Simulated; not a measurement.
# Collinear magnetic orders of EuCuBi, part 2 of 2

Aim: find out whether EuCuBi carries moments, and which collinear order costs least.

Plane-wave spin-polarised DFT; first run at PBEsol with U = 6 eV on Eu f; each input names its own settings.

So far, largest site moment (μB): step 2 (order 1, typed as ferro ++) 6.95; step 3 (run 2 (antiferro +−)) 6.97; step 4 (start 3: antiferro q=(0,1/2,0) +−+−) 6.96; step 5 (order 4, typed as antiferro q=(0,1/2,0) +−−+) 6.96.

In doubt: couplings from runs with rigid moments are approximate, which bears on exchange couplings and what follows from them.

**6. Run 5 (antiferro q=(0,1/2,1/2) +−+−)**

Level of this step: PBEsol with U = 6 eV on Eu f; plane-wave spin-polarised DFT, collinear, default PAW files, self-consistent single point.

A self-consistent run from these starting moments shows which magnetic state they lead to.

The cell is doubled to 12 atoms to hold this order.

This run holds the same structure in another cell (c 8.587 → 9.774 Å, α 90.0 → 61.5°, β 90.0 → 103.8°).

input.yaml

```yaml
crystal:
  lattice:
    - [4.6680521653, 0.0, 0.0]
    - [-4.6680521654, 8.0853035228, 0.0]
    - [-2.3340260827, 4.0426517614, 8.587256]
  atoms:
    - { symbol: Eu, position: [0.0, 0.75, 0.5], spin: 7.0 }
    - { symbol: Eu, position: [0.0, 0.25, 0.5], spin: -7.0 }
    - { symbol: Eu, position: [0.0, 0.0, 0.0], spin: 7.0 }
    - { symbol: Eu, position: [0.0, 0.5, 0.0], spin: -7.0 }
    - { symbol: Cu, position: [0.33333333, 0.958333335, 0.75] }
    - { symbol: Cu, position: [0.33333333, 0.458333335, 0.75] }
    - { symbol: Cu, position: [0.66666667, 0.041666665, 0.25] }
    - { symbol: Cu, position: [0.66666667, 0.541666665, 0.25] }
    - { symbol: Bi, position: [0.66666667, 0.791666665, 0.75] }
    - { symbol: Bi, position: [0.66666667, 0.291666665, 0.75] }
    - { symbol: Bi, position: [0.33333333, 0.208333335, 0.25] }
    - { symbol: Bi, position: [0.33333333, 0.708333335, 0.25] }
magnetization:
  spin_polarized: true
kpoints:
  mp_grid: { grid: [8, 8, 8] }
hamiltonian:
  xc: pbesol
  hubbard: { sites: [{ species: Eu, l: f, u_eff: 6.0 }] }
scf:
  occupations: { method: fermi_dirac, width: 0.05 }
  lower_state_search: "off"
checkpoint:
  write: ground.run
  compress: false
  write_wavefunctions: false
  write_every: 100000
```

Started as:

```bash
$ dft run input.yaml --threads 8 --pin off --max-ram 15360MiB --backend cpu --events-out ev --progress --plain --runs-dir out
```

Numbers of over 12 decimals in the logs are rounded to 6 here.

The program printed:

```text
[...]
Crystal: 12 atoms, lattice volume = 324.106 Å³
Basis set: ecut = 420 eV, 6339 PW (Γ)
Bands: 140, of which v1, the nominal top of the filled ones, is band 102 counted from 1 (101 counted from 0)
Symmetry: 4 space group operations
[...]
k-points: 95 of 512 (time reversal used)
[...]
Starting moments: Σ|m| = 28 μB on 4 of 12 sites
[...]
Free energy (F): -109986.139596 eV
[...]
Internal energy: -109986.132658 eV  (E = F + TS)
E sigma→0 (E₀):  -109986.136127 eV
Entropy (-TS):   -0.006938 eV (-0.578 meV/atom)
Fermi energy:    11.502179 eV
[...]
Occupation matrices written to <dir>
[key lines of the parts left out:]
SCF converged after 17 iterations
Magnetization: 0.0000 μB (102.0000 up, 102.0000 down)
```

The job ended after 1.7 min (8 threads of Arm Neoverse V2, shared host; peak memory 6.5 GiB; 13 min of CPU time).

The run ends antiferromagnetic, with moments up to 6.96 μB, 0.845 meV an atom below the first run in free energy.

**7. Run 6 (antiferro q=(0,0,1/2) +−+−)**

The cell is doubled to 12 atoms to hold this order.

This run holds the same structure in another cell (b 9.336 → 4.668 Å, c 9.774 → 17.175 Å, α 61.5 → 90.0°, β 103.8 → 90.0°).

input.yaml, the sections that differ from step 6:

```yaml
crystal:
  lattice:
    - [4.6680521653, 0.0, 0.0]
    - [-2.3340260827, 4.0426517614, 0.0]
    - [0.0, 0.0, 17.174512]
  atoms:
    - { symbol: Eu, position: [0.0, 0.0, 0.25], spin: 7.0 }
    - { symbol: Eu, position: [0.0, 0.0, 0.75], spin: -7.0 }
    - { symbol: Eu, position: [0.0, 0.0, 0.0], spin: 7.0 }
    - { symbol: Eu, position: [0.0, 0.0, 0.5], spin: -7.0 }
    - { symbol: Cu, position: [0.33333333, 0.66666667, 0.375] }
    - { symbol: Cu, position: [0.33333333, 0.66666667, 0.875] }
    - { symbol: Cu, position: [0.66666667, 0.33333333, 0.125] }
    - { symbol: Cu, position: [0.66666667, 0.33333333, 0.625] }
    - { symbol: Bi, position: [0.66666667, 0.33333333, 0.375] }
    - { symbol: Bi, position: [0.66666667, 0.33333333, 0.875] }
    - { symbol: Bi, position: [0.33333333, 0.66666667, 0.125] }
    - { symbol: Bi, position: [0.33333333, 0.66666667, 0.625] }
kpoints:
  mp_grid: { grid: [8, 8, 2] }
# magnetization, hamiltonian, scf, checkpoint: as in step 6
```

The program printed:

```text
[...]
Crystal: 12 atoms, lattice volume = 324.106 Å³
Basis set: ecut = 420 eV, 6339 PW (Γ)
Bands: 140, of which v1, the nominal top of the filled ones, is band 102 counted from 1 (101 counted from 0)
Symmetry: 12 space group operations
[...]
k-points: 20 of 128 (time reversal used)
[...]
Starting moments: Σ|m| = 28 μB on 4 of 12 sites
[...]
Free energy (F): -109986.135955 eV
[...]
Internal energy: -109986.128164 eV  (E = F + TS)
E sigma→0 (E₀):  -109986.132059 eV
Entropy (-TS):   -0.007792 eV (-0.649 meV/atom)
Fermi energy:    11.440805 eV
[...]
Occupation matrices written to <dir>
[key lines of the parts left out:]
SCF converged after 17 iterations
Magnetization: 0.0000 μB (102.0000 up, 102.0000 down)
```

It took 22 s on 8 threads; peak memory 2.8 GiB.

The run ends antiferromagnetic, with moments up to 6.96 μB, 0.542 meV an atom below the first run in free energy.

**8. Ranking**

Lowest of the starts tried; no proof of the ground state. Ranking, by row:

| typed order | final state | order kept | energy over the lowest (meV an atom) | energy (meV a magnetic atom) | largest moment (μB) | net moment (μB a cell) | atoms |
| --- | --- | --- | --- | --- | --- | --- | --- |
| antiferro q=(0,1/2,1/2) +-+- | antiferromagnetic | yes | 0 | 0 | 6.961 | 0 | 12 |
| antiferro +- | antiferromagnetic | yes | 0.227 | 0.681 | 6.966 | 0 | 6 |
| antiferro q=(0,1/2,0) +-+- | antiferromagnetic | yes | 0.233 | 0.7 | 6.964 | 0 | 12 |
| antiferro q=(0,0,1/2) +-+- | antiferromagnetic | yes | 0.303 | 0.91 | 6.961 | 0 | 12 |
| antiferro q=(0,1/2,0) +--+ | antiferromagnetic | yes | 0.82 | 2.46 | 6.959 | 0 | 12 |
| ferro ++ | ferromagnetic | yes | 0.845 | 2.535 | 6.951 | 14.04 | 6 |

**9. Check by the couplings**

Couplings from a run on the lowest state (rigid moments), the nearest shells, then any above a tenth of the largest J:

| pair | distance (Å) | mean J (meV) | range within the shell (meV) |
| --- | --- | --- | --- |
| Eu–Eu | 4.29 | 0.139 | 0.16 |
| Eu–Eu | 4.67 | 0.0362 | 0.030 |
| Eu–Eu | 6.34 | -0.0920 | 0.018 |
| Eu–Eu | 8.09 | -0.0348 | 0 |
| Eu–Eu | 8.59 | 0.0141 | 0 |
| Eu–Eu | 9.15 | 0.0182 | 0 |
| Eu–Eu | 9.34 | 0.0136 | 0 |
| Eu–Eu | 9.77 | -0.0124 | 0 |

With E = −Σ J e·e over ordered pairs, summed pair by pair out to 10.28 Å, the orders cost (meV a magnetic atom):

| typed order | self-consistent | from the couplings |
| --- | --- | --- |
| antiferro q=(0,1/2,1/2) +-+- | 0.0 | 0.0 |
| antiferro +- | 0.7 | -0.2 |
| antiferro q=(0,1/2,0) +-+- | 0.7 | -0.6 |
| antiferro q=(0,0,1/2) +-+- | 0.9 | 0.0 |
| antiferro q=(0,1/2,0) +--+ | 2.5 | 0.8 |
| ferro ++ | 2.5 | 0.9 |

**10. Outcome**

```yaml
lowest_state_found: antiferromagnetic (typed antiferro q=(0,1/2,1/2) +−+−)
largest_site_moment_in_that_state: 6.96 μB
net_moment_a_cell_in_that_state: 0 μB
next_state: antiferromagnetic, 0.681 meV a magnetic atom higher
```

**Reading.** Of the runs that finished, the antiferromagnetic state from the start «antiferro q=(0,1/2,1/2) +−+−» lies lowest, with moments up to 6.96 μB, 0.68 meV a magnetic atom below the next, another antiferromagnetic state. The two lowest states lie so close that the mesh, the functional or spin–orbit coupling could swap them. The moments on Eu change by no more than 1 % between the orders, so they keep their size. A coupling run on the lowest state with moments reads a negative rotation (-2.5 meV a cell at q = (0.00, 0.00, -0.50) of its cell, a point of a coarse mesh), so another order, collinear or not, may lie lower; for orders in the ranking the self-consistent energies outweigh this reading. The couplings rank the orders otherwise than the self-consistent runs; why was not tested. These are free energies at a smearing of 0.05 eV; extrapolated to zero width the step to the next state is 0.824 meV a magnetic atom.

Caveats: The k meshes of the cells are not all equivalent, which blurs small differences. Only free energies at a smearing of 0.05 eV are compared; with states at the Fermi level the differences shift at zero width. Only 6 distinct collinear end states were compared; further patterns, canted and longer-period orders are not in the ranking. The cell is a computed entry of a database, at its computed volume; whether it is the phase that this substance takes at low temperature was not checked, so the results belong to this structure alone. The program's own search for lower states was off in the run that this rests on. The 4f shell is half filled, so it carries no orbital moment to first order.

[Logs and program files are shortened in this print: banners, set-up blocks, solver, clock and traceback lines can be left out without a mark of their own.]

[Logs are printed without paths, hosts, clocks, repeated set-up lines and the standing remarks that a program may print on its own settings, such as how far it seeks lower states.]

[Hosts, paths, dates, database ids (printed as entryN), source tags and the programs' standing remarks are cut or masked in the printed files.]

[Where a cell is said to come from a database of computed structures, the database is the Materials Project.]
